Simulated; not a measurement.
Records of electronic-structure calculations.

```cif
data_sccd
_symmetry_space_group_name_H-M 'Pm-3m'
_symmetry_Int_Tables_number 221
_cell_length_a 3.4853
_cell_length_b 3.4853
_cell_length_c 3.4853
_cell_angle_alpha 90.000
_cell_angle_beta 90.000
_cell_angle_gamma 90.000
_cell_volume 42.34
loop_
_atom_site_label
_atom_site_type_symbol
_atom_site_symmetry_multiplicity
_atom_site_Wyckoff_symbol
_atom_site_fract_x
_atom_site_fract_y
_atom_site_fract_z
_atom_site_occupancy
Sc1 Sc 1 b 0.50000 0.50000 0.50000 1
Cd1 Cd 1 a 0.00000 0.00000 0.00000 1
_calc_subject 'Doping ScCd (Pm-3m) with electrons and holes'
_calc_method 'DFT PBEsol, scalar-relativistic, plane waves, PAW; PAW set soft_1'
_calc_program 'unnamed code'
_calc_settings_of_one_run 'cutoff 420 eV, 6×6×6 k-mesh, Methfessel-Paxton occupations, smearing width 0.2 eV, 12×12×12 scattering mesh, 2×2×2 q-mesh, PAW set soft 1'
_calc_cost '9 runs, 5.7 min in all on 4 threads of Arm Neoverse N1, shared host (the runs of this entry)'
_calc_notes 'The resistivity is not converged: the component that moves most changes by 77 % between the two finest meshes at 300 K. The cell is held at the neutral lattice, and the background stands in for dopants, which would also scatter. In the run quoted no mode is imaginary at the wavevectors of the 2×2×2 mesh; wavevectors off that mesh are interpolated. Only scattering by harmonic phonons counts; impurities, grain boundaries and thermal expansion are left out.'
_calc_run 'PBEsol, q 2×2×2, k 6×6×6, scattering 12×12×12'
_calc_coupling_constant_lambda '0.286'
_calc_log_mean_phonon_energy_omega_log '11.6 meV'
_calc_states_at_the_fermi_level '1.00 states/eV/spin/cell'
_calc_resistivity_at_300_k '25.6 μΩ cm'
_calc_drude_plasma_energy '3.96 eV'
_calc_resistivity_times_mean_free_path '12.4 × 10⁻¹⁶ Ω m²'
_calc_hall_coefficient_at_300_k '5.5 × 10⁻¹¹ m³/C'
_calc_change_between_its_two_finest_scattering_meshes 'λ 13 %, resistivity at 300 K 77 %'
_calc_time_of_that_run '48 s'
_calc_minus_0p4_electrons_a_cell_n_e_f_lambda_rho_300_k '0.950 states/eV a spin, 0.351, 20.8 μΩ cm'
_calc_minus_0p2_electrons_a_cell_n_e_f_lambda_rho_300_k '0.811 states/eV a spin, 0.302, 22.6 μΩ cm'
_calc_minus_0p1_electrons_a_cell_n_e_f_lambda_rho_300_k '0.891 states/eV a spin, 0.289, 24 μΩ cm'
_calc_plus_0_electrons_a_cell_n_e_f_lambda_rho_300_k '1.00 states/eV a spin, 0.286, 25.6 μΩ cm'
_calc_plus_0p1_electrons_a_cell_n_e_f_lambda_rho_300_k '1.02 states/eV a spin, 0.265, 26.2 μΩ cm'
_calc_plus_0p2_electrons_a_cell_n_e_f_lambda_rho_300_k '1.15 states/eV a spin, 0.263, 27.3 μΩ cm'
_calc_plus_0p4_electrons_a_cell_n_e_f_lambda_rho_300_k '1.64 states/eV a spin, 0.242, 33.0 μΩ cm'
```

[Logs are printed without paths, hosts, clocks, repeated set-up lines and the standing remarks that a program may print on its own settings, such as how far it seeks lower states.]

[Hosts, paths, dates, database ids (printed as entryN), source tags and the programs' standing remarks are cut or masked in the printed files.]
